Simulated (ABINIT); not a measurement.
# SnS2 (Berndtite-2T): a self-consistent loop beyond G0W0, cycle by cycle

Wanted: G0W0 and self-consistent gaps of SnS2 (Berndtite-2T), with the cost of the cycles.

Main program and level: ABINIT 10.8.3; PBEsol and many-body steps on it, plane waves.

The database entry behind the starting cell differs from later determinations by our own check (c about 0.5 % short), so it need not match the best structure at ambient conditions.

### Step 1. The starting structure

Symmetry: P-3m1, No. 164, trigonal system. The conventional cell has a = 3.639 Å, b = 3.639 Å, c = 5.868 Å, α = 90.00°, β = 90.00°, γ = 120.00°. Nearest to Sn lie 6 S at 2.56 Å. S has 3 Sn at 2.56 Å nearest. Farther neighbours and most contacts between anions are not listed.

Coordinates:

```cif
data_structure
_symmetry_space_group_name_H-M 'P 1'
_symmetry_Int_Tables_number 1
_cell_length_a 3.6390
_cell_length_b 3.6390
_cell_length_c 5.8680
_cell_angle_alpha 90.000
_cell_angle_beta 90.000
_cell_angle_gamma 120.000
_cell_volume 67.30
loop_
_atom_site_label
_atom_site_type_symbol
_atom_site_fract_x
_atom_site_fract_y
_atom_site_fract_z
_atom_site_occupancy
Sn1 Sn 0.00000 0.00000 0.00000 1
S2 S 0.33333 0.66667 0.25000 1
S3 S 0.66667 0.33333 0.75000 1
```

The cell and positions come from the Crystallography Open Database and are kept as given unless a step says otherwise.

### Step 2. Empty states on the mesh, 3×3×2 mesh, 242 bands

This step: ABINIT 10.8.3; DFT, PBEsol, plane waves, norm-conserving pseudopotentials.

The sums over transitions need many empty states on a uniform mesh; this step solves for them.

run.abi reads:

```
acell 3*1.0 Angstrom
rprim 
  3.639000000016 -0.000000000004 0.000000000000
  -1.819500000005 3.151466444388 0.000000000000
  0.000000000000 0.000000000000 5.868000000000
ntypat 2
znucl 50 16
natom 3
typat 1 2 2
xred 
  0.000000000000 0.000000000000 0.000000000000
  0.333333333333 0.666666666667 0.250000000000
  0.666666666667 0.333333333333 0.750000000000
pp_dirpath "pseudos"
pseudos "Sn.upf, S.upf"
ecut 38
ngkpt 3 3 2
nshiftk 1
shiftk 0 0 0
kptopt 1
chksymbreak 0
iscf -2
irdden 1
istwfk *1
nband 242
nbdbuf 22
tolwfr 1e-09
nstep 60
prtvol 0
indata_prefix "in"
outdata_prefix "out"
tmpdata_prefix "tmp"
```

Command:

```bash
OMP_NUM_THREADS=1 mpirun -n 4 abinit run.abi > log
```

Numbers of over 12 decimals in the logs are rounded to 6 here.

The log of the run:

```text
.Version 10.8.3 of ABINIT. v10.8.2 released Aug 2026.

 Symmetries : space group P-3 m 1 (#164); Bravais hP (primitive hexag.)
[... echo of the input left out ...]
== DATASET  1 ==================================================================
-   mpi_nproc: 4, omp_nthreads: 1 (-1 if OMP is not activated)

--- !DatasetInfo
iteration_state: {dtset: 1, }
dimensions: {natom: 3, nkpt: 6, mband: 242, nsppol: 1, nspinor: 1, nspden: 1, mpw: 5155, }
cutoff_energies: {ecut:  38.0, pawecutdg:  -1.0, }
[...]
4.33358    4.33358    4.35681    4.35684    4.35684    4.35697    4.36883    4.36883
   4.37253    4.38912    4.41574    4.41574    4.42029    4.42030    4.44879    4.45566
   4.45603    4.49743
 prteigrs : prtvol=0 or 1, do not print more k-points.

== END DATASET(S) ==============================================================
================================================================================

 -outvars: echo values of variables after computation  --------
            nband         242
             nkpt           6
          spgroup         164
 [... the other variables as echoed above ...]

 Calculation completed.
```

The job ended after 2 min (4 MPI ranks of Arm Neoverse V1, shared host; peak memory 0.43 GiB).

This step gave:

```
gap                                                           : 1.819 eV
k of the valence top                                          : 0, 0, 0
k of the conduction bottom                                    : 0.3333, 0, 0.5
least direct gap                                              : 1.859 eV
k points computed                                             : 6
lowest point of the top converged band, above the valence top : 110.1868 eV
```

On this mesh the gap is 1.819 eV.

The density comes from a self-consistent run that is not shown.

### Step 3. Screening, 3×3×2 mesh, 220 bands, screening to 179.6 eV

The RPA dielectric matrix is built and inverted for each q.

This step: RPA screening on PBEsol, plane waves, norm-conserving pseudopotentials.

run.abi, as its differences from that of step 2:

```diff
@@ -21,10 +21,11 @@
 chksymbreak 0
-iscf -2
-irdden 1
 istwfk *1
-nband 242
-nbdbuf 22
-tolwfr 1e-09
-nstep 60
-prtvol 0
+occopt 1
+irdwfk 1
+optdriver 3
+nband 220
+ecuteps 6.6
+inclvkb 2
+awtr 1
+symchi 1
 indata_prefix "in"
```

The log of the run:

```text
.Version 10.8.3 of ABINIT. v10.8.2 released Aug 2026.

 Symmetries : space group P-3 m 1 (#164); Bravais hP (primitive hexag.)
[... echo of the input left out ...]
== DATASET  1 ==================================================================
-   mpi_nproc: 4, omp_nthreads: 1 (-1 if OMP is not activated)

--- !DatasetInfo
iteration_state: {dtset: 1, }
dimensions: {natom: 3, nkpt: 6, mband: 220, nsppol: 1, nspinor: 1, nspden: 1, mpw: 5155, }
cutoff_energies: {ecut:  38.0, pawecutdg:  -1.0, }
electrons: {nelect:   3.40000000E+01, charge:   0.00000000E+00, occopt:   1.00000000E+00, tsmear:   1.00000000E-02, }

 SCREENING: Calculation of the susceptibility and dielectric matrices

 Based on a program developped by R.W. Godby, V. Olevano, G. Onida, and L. Reining.
 Incorporated in ABINIT by V. Olevano, G.-M. Rignanese, and M. Torrent.
.Using double precision arithmetic ; gwpc =  8

[... cell and pseudopotentials left out ...]
--------------------------------------------------------------------------------

 ==== K-mesh for the wavefunctions ====
 Number of points in the irreducible wedge :     6
[... list of points left out ...]
 Together with 12 symmetry operations and time-reversal symmetry
 yields    18 points in the full Brillouin Zone.

 ==== Q-mesh for the screening function ====
 Number of points in the irreducible wedge :     6
[... list of points left out ...]
 Together with 12 symmetry operations and time-reversal symmetry
 yields    18 points in the full Brillouin Zone.

 setmesh: FFT mesh size selected  =    24x   24x   45
          total number of points  =        25920

 vcoul_init : cutoff-mode = AUXILIARY_FUNCTION
 q-points for optical limit:   1
     1)      0.000010    0.000020    0.000030

- screening: taking advantage of time-reversal symmetry
- Maximum band index for partially occupied states nbvw = 17
- Remaining bands to be divided among processors   nbcw = 203
- Number of bands treated by each node ~50

 Number of electrons calculated from density =   34.0000; Expected =   34.0000
 average of density, n =  0.074868
 r_s =    1.4719
 omega_plasma =   26.3939 [eV]

 calculating chi0 at frequencies [eV] :
  1    0.000000E+00    0.000000E+00
  2    0.000000E+00    2.639395E+01

--------------------------------------------------------------------------------
  q-point number  1        q = ( 0.000000, 0.000000, 0.000000) [r.l.u.]
--------------------------------------------------------------------------------
[... chi0 elements left out ...]
 For q-point:  0.000010 0.000020 0.000030
  dielectric constant =  11.8926
  dielectric constant without local fields =  13.7777

  Average fulfillment of the sum rule on Im[epsilon] for q-point    1 :     78.00  [%]
[... wings left out ...]
  q-point number  2        q = ( 0.333333, 0.000000, 0.000000) [r.l.u.]
--------------------------------------------------------------------------------
[... chi0 elements left out ...]
  Average fulfillment of the sum rule on Im[epsilon] for q-point    2 :     81.38  [%]

 [... 4 further q-points ...]
```

The job ended after 53 s (4 MPI ranks; peak memory 1.1 GiB; 3.5 min of CPU time).

This step gave:

```
ε∞ with local fields, on this mesh, along the program's q direction : 11.89
the same without local fields                                       : 13.78
plasma frequency                                                    : 26.39 eV
plane waves in the screening matrix                                 : 373
```

Local fields lower ε∞ by 14 %. On a Γ-centred mesh this coarse the value itself is usually too large, while a short band sum pulls it down.

### Step 4. G0W0

The self-energy is evaluated for the states that the input lists, and the levels follow from it, in one-shot runs by the linearised quasiparticle equation.

This step: G0W0 on PBEsol, plane waves, norm-conserving pseudopotentials.

run.abi, as its differences from that of step 3:

```diff
@@ -24,8 +24,19 @@
 irdwfk 1
-optdriver 3
+optdriver 4
 nband 220
+gwcalctyp 0
+ecutsigx 38
+symsigma 1
+nkptgw 3
+kptgw 
+  0.0000000000 0.0000000000 0.0000000000
+  0.3333333333 0.0000000000 0.5000000000
+  0.0000000000 0.0000000000 0.5000000000
+bdgw 
+  15 19
+  16 19
+  16 19
 ecuteps 6.6
-inclvkb 2
-awtr 1
-symchi 1
+irdscr 1
+ppmodel 1
 indata_prefix "in"
```

The log of the run:

```text
.Version 10.8.3 of ABINIT. v10.8.2 released Aug 2026.

 Symmetries : space group P-3 m 1 (#164); Bravais hP (primitive hexag.)
[... echo of the input left out ...]
== DATASET  1 ==================================================================
-   mpi_nproc: 4, omp_nthreads: 1 (-1 if OMP is not activated)

--- !DatasetInfo
iteration_state: {dtset: 1, }
dimensions: {natom: 3, nkpt: 6, mband: 220, nsppol: 1, nspinor: 1, nspden: 1, mpw: 5155, }
cutoff_energies: {ecut:  38.0, pawecutdg:  -1.0, }
electrons: {nelect:   3.40000000E+01, charge:   0.00000000E+00, occopt:   1.00000000E+00, tsmear:   1.00000000E-02, }

 SIGMA: Calculation of the GW corrections

 Based on a program developped by R.W. Godby, V. Olevano, G. Onida, and L. Reining.
 Incorporated in ABINIT by V. Olevano, G.-M. Rignanese, and M. Torrent.
.Using double precision arithmetic ; gwpc =  8

[... cell and pseudopotentials left out ...]
--------------------------------------------------------------------------------

 ==== K-mesh for the wavefunctions ====
 Number of points in the irreducible wedge :     6
[... list of points left out ...]
 Together with 12 symmetry operations and time-reversal symmetry
 yields    18 points in the full Brillouin Zone.

 ==== Q-mesh for screening function ====
 Number of points in the irreducible wedge :     6
[... list of points left out ...]
 Together with 12 symmetry operations and time-reversal symmetry
 yields    18 points in the full Brillouin Zone.

 vcoul_init : cutoff-mode = AUXILIARY_FUNCTION
 q-points for optical limit:   1
     1)      0.000010    0.000020    0.000030
 setmesh: FFT mesh size selected  =    36x   36x   64
          total number of points  =        82944

 Number of electrons calculated from density =   34.0000; Expected =   34.0000
 average of density, n =  0.074868
 r_s =    1.4719
 omega_plasma =   26.3939 [eV]

 === KS Band Gaps ===
  >>>> For spin  1
   Minimum direct gap =   1.8593 [eV], located at k-point      :   0.0000  0.0000  0.0000
   Fundamental gap    =   1.8187 [eV], Top of valence bands at :   0.0000  0.0000  0.0000
                                       Bottom of conduction at :   0.3333  0.0000  0.5000
 SIGMA fundamental parameters:
 PLASMON POLE MODEL  1
 number of plane-waves for SigmaX                 5155
 number of plane-waves for SigmaC and W            373
 number of plane-waves for wavefunctions          5155
 number of bands                                   220
 number of independent spin polarizations            1
 number of spinorial components                      1
 number of k-points in IBZ                           6
 number of q-points in IBZ                           6
 number of symmetry operations                      12
 number of k-points in BZ                           18
 number of q-points in BZ                           18
 number of frequencies for dSigma/dE                 9
 frequency step for dSigma/dE [eV]                0.25
 number of omega for Sigma on real axis              0
 max omega for Sigma on real axis  [eV]           0.00
 zcut for avoiding poles [eV]                     0.10

 EPSILON^-1 parameters (SCR file):
 dimension of the eps^-1 matrix on file            373
 dimension of the eps^-1 matrix used               373
 number of plane-waves for wavefunctions          5155
 number of bands                                   220
 number of q-points in IBZ                           6
 number of frequencies                               2
 number of real frequencies                          1
 number of imag frequencies                          1

 matrix elements of self-energy operator (all in [eV])

 Perturbative Calculation

--- !SelfEnergy_ee
iteration_state: {dtset: 1, }
kpoint     : [   0.000,    0.000,    0.000, ]
spin       : 1
KS_gap     :    1.859
QP_gap     :    2.892
Delta_QP_KS:    1.033
data: !SigmaeeData |
     Band     E0 <VxcDFT>   SigX SigC(E0)      Z dSigC/dE  Sig(E)    E-E0       E
       15   4.435 -13.574 -16.290   1.903   0.769  -0.300 -14.199  -0.625   3.810
       16   4.435 -13.574 -16.290   1.903   0.769  -0.300 -14.199  -0.625   3.810
       17   4.824 -13.400 -16.051   1.787   0.771  -0.297 -14.067  -0.666   4.158
       18   6.683 -13.131  -8.840  -3.830   0.796  -0.257 -12.764   0.366   7.050
       19   8.331 -11.117  -6.266  -4.361   0.806  -0.240 -10.722   0.395   8.726

--- !SelfEnergy_ee
iteration_state: {dtset: 1, }
kpoint     : [   0.333,    0.000,    0.500, ]
spin       : 1
KS_gap     :    2.369
QP_gap     :    3.349
Delta_QP_KS:    0.980
data: !SigmaeeData |
     Band     E0 <VxcDFT>   SigX SigC(E0)      Z dSigC/dE  Sig(E)    E-E0       E
       16   3.724 -12.645 -15.550   2.035   0.772  -0.295 -13.317  -0.672   3.052
[...]
--- !SelfEnergy_ee
iteration_state: {dtset: 1, }
kpoint     : [   0.000,    0.000,    0.500, ]
spin       : 1
KS_gap     :    3.301
QP_gap     :    4.339
Delta_QP_KS:    1.038
data: !SigmaeeData |
     Band     E0 <VxcDFT>   SigX SigC(E0)      Z dSigC/dE  Sig(E)    E-E0       E
[...]
17   4.577 -13.691 -16.363   1.864   0.770  -0.299 -14.313  -0.623   3.954
       18   7.878 -13.891  -9.378  -3.986   0.787  -0.270 -13.476   0.415   8.293
       19   8.413 -11.329  -6.435  -4.390   0.806  -0.241 -10.922   0.406   8.819

== END DATASET(S) ==============================================================
================================================================================

 -outvars: echo values of variables after computation  --------
           etotal      0.0000000000E+00
            nband         220
             nkpt           6
          spgroup         164
 [... the other variables as echoed above ...]

 Calculation completed.
```

Elapsed: 40 s, on 4 MPI ranks; peak memory 1.1 GiB.

This step gave:

```
G0W0 gap on the points computed              : 2.821 eV
starting gap on the mesh                     : 1.819 eV
k of the valence top                         : 0, 0, 0
k of the conduction bottom                   : 0.3333, 0, 0.5
Z at the valence top                         : 0.771
Z at the conduction bottom                   : 0.794
least direct G0W0 gap on the computed points : 2.892 eV
```

The gap on the mesh goes from 1.82 eV to 2.82 eV, a correction of +1.00 eV.

### Step 5. evGW0, cycle 1

This step: evGW0 on PBEsol, plane waves, norm-conserving pseudopotentials.

run.abi, as its differences from that of step 4:

```diff
@@ -26,14 +26,20 @@
 nband 220
-gwcalctyp 0
+gwcalctyp 10
 ecutsigx 38
 symsigma 1
-nkptgw 3
+nkptgw 6
 kptgw 
   0.0000000000 0.0000000000 0.0000000000
+  0.3333333333 0.0000000000 0.0000000000
+  0.3333333333 0.3333333333 0.0000000000
+  0.0000000000 0.0000000000 0.5000000000
   0.3333333333 0.0000000000 0.5000000000
-  0.0000000000 0.0000000000 0.5000000000
+  0.3333333333 0.3333333333 0.5000000000
 bdgw 
-  15 19
-  16 19
-  16 19
+  12 21
+  12 21
+  12 21
+  12 21
+  12 21
+  12 21
 ecuteps 6.6
```

The log of the run:

```text
.Version 10.8.3 of ABINIT. v10.8.2 released Aug 2026.

 Symmetries : space group P-3 m 1 (#164); Bravais hP (primitive hexag.)
[... echo of the input left out ...]
== DATASET  1 ==================================================================
-   mpi_nproc: 4, omp_nthreads: 1 (-1 if OMP is not activated)

--- !DatasetInfo
iteration_state: {dtset: 1, }
dimensions: {natom: 3, nkpt: 6, mband: 220, nsppol: 1, nspinor: 1, nspden: 1, mpw: 5155, }
cutoff_energies: {ecut:  38.0, pawecutdg:  -1.0, }
electrons: {nelect:   3.40000000E+01, charge:   0.00000000E+00, occopt:   1.00000000E+00, tsmear:   1.00000000E-02, }

 SIGMA: Calculation of the GW corrections

 Based on a program developped by R.W. Godby, V. Olevano, G. Onida, and L. Reining.
 Incorporated in ABINIT by V. Olevano, G.-M. Rignanese, and M. Torrent.
.Using double precision arithmetic ; gwpc =  8

[... cell and pseudopotentials left out ...]
--------------------------------------------------------------------------------

 ==== K-mesh for the wavefunctions ====
 Number of points in the irreducible wedge :     6
[... list of points left out ...]
 Together with 12 symmetry operations and time-reversal symmetry
 yields    18 points in the full Brillouin Zone.

 ==== Q-mesh for screening function ====
 Number of points in the irreducible wedge :     6
[... list of points left out ...]
 Together with 12 symmetry operations and time-reversal symmetry
 yields    18 points in the full Brillouin Zone.

 vcoul_init : cutoff-mode = AUXILIARY_FUNCTION
 q-points for optical limit:   1
     1)      0.000010    0.000020    0.000030
 setmesh: FFT mesh size selected  =    36x   36x   64
          total number of points  =        82944

 Number of electrons calculated from density =   34.0000; Expected =   34.0000
[...]
KS_gap     :    2.369
QP_gap     :    3.349
Delta_QP_KS:    0.980
data: !SigmaeeData |
     Band     E_DFT   <VxcDFT>   E(N-1)  <Hhartree>   SigX  SigC[E(N-1)]    Z     dSigC/dE  Sig[E(N)]  DeltaE  E(N)_pert E(N)_diago
[...]
--- !SelfEnergy_ee
iteration_state: {dtset: 1, }
kpoint     : [   0.333,    0.333,    0.500, ]
spin       : 1
KS_gap     :    3.399
QP_gap     :    4.440
Delta_QP_KS:    1.041
data: !SigmaeeData |
     Band     E_DFT   <VxcDFT>   E(N-1)  <Hhartree>   SigX  SigC[E(N-1)]    Z     dSigC/dE  Sig[E(N)]  DeltaE  E(N)_pert E(N)_diago
[...]
20    10.069   -11.169    10.069    21.238    -6.350    -4.419     0.803    -0.246   -10.848     0.321    10.390    10.469
       21    11.817   -12.031    11.817    23.848    -6.511    -4.972     0.793    -0.262   -11.597     0.434    12.252    12.365

 New Fermi energy :        2.026083E-01 Ha ,    5.513254E+00 eV

 === QP Band Gaps ===
  >>>> For spin  1
   Minimum direct gap =   3.1843 [eV], located at k-point      :   0.0000  0.0000  0.0000
   Fundamental gap    =   3.1072 [eV], Top of valence bands at :   0.0000  0.0000  0.0000
                                       Bottom of conduction at :   0.3333  0.0000  0.5000

 writing QP data on file : out_QPS

 Convergence of QP corrections
 >>>>> For spin  1 <<<<<
.  kptgw no:  1; Maximum DeltaE = (   0.000   0.000) for band index:  6
.  kptgw no:  2; Maximum DeltaE = (  -0.644   0.000) for band index:  3
.  kptgw no:  3; Maximum DeltaE = (  -0.649   0.000) for band index:  6
.  kptgw no:  4; Maximum DeltaE = (  -0.498   0.024) for band index:  2
.  kptgw no:  5; Maximum DeltaE = (  -0.650  -0.000) for band index:  5
.  kptgw no:  6; Maximum DeltaE = (  -0.672   0.000) for band index:  6

== END DATASET(S) ==============================================================
================================================================================

 -outvars: echo values of variables after computation  --------
           etotal      0.0000000000E+00
            nband         220
             nkpt           6
          spgroup         164
 [... the other variables as echoed above ...]

 Calculation completed.
```

Elapsed: 3.2 min, on 4 MPI ranks; peak memory 1.3 GiB; 13 min of CPU time.

This step gave:

```yaml
quasiparticle_gap_on_the_mesh: 3.107 eV
gap_of_the_density_functional_on_the_mesh: 1.819 eV
k_of_the_valence_top: 0, 0, 0
k_of_the_conduction_bottom: 0.3333, 0, 0.5
z_at_the_valence_top: 0.771
z_at_the_conduction_bottom: 0.794
least_direct_quasiparticle_gap_on_the_computed_points: 3.184 eV
```

Against G0W0 in ABINIT (3×3×2 mesh, 220 bands, screening to 179.6 eV, Godby-Needs plasmon pole), the gap moves by +0.286 eV. This first cycle still uses the starting levels; it takes the full correction, at all points of the mesh, and its linearised value is 2.821 eV.

(Part 1 of 3 ends here.)

[Paths, hosts, dates, memory and timing lines, banners, echoed tables and standing remarks are left out of the program output.]

[Logs are printed without paths, hosts, clocks, repeated set-up lines and the standing remarks that a program may print on its own settings, such as how far it seeks lower states.]

[Runs of the session that timed out or met a known fault of the program may be left out.]

[Hosts, paths, dates, database ids (printed as entryN), source tags and the programs' standing remarks are cut or masked in the printed files.]

[G0W0 gaps are taken among the corrected bands and points alone; a level outside them can change the order at an edge.]

[Where the unnamed code stands beside ABINIT at settings called matched, ABINIT's density can come from a denser mesh and the files from another edition; pairs whose starting gaps differed by over 0.03 eV were left out, so agreement reads better than it is.]
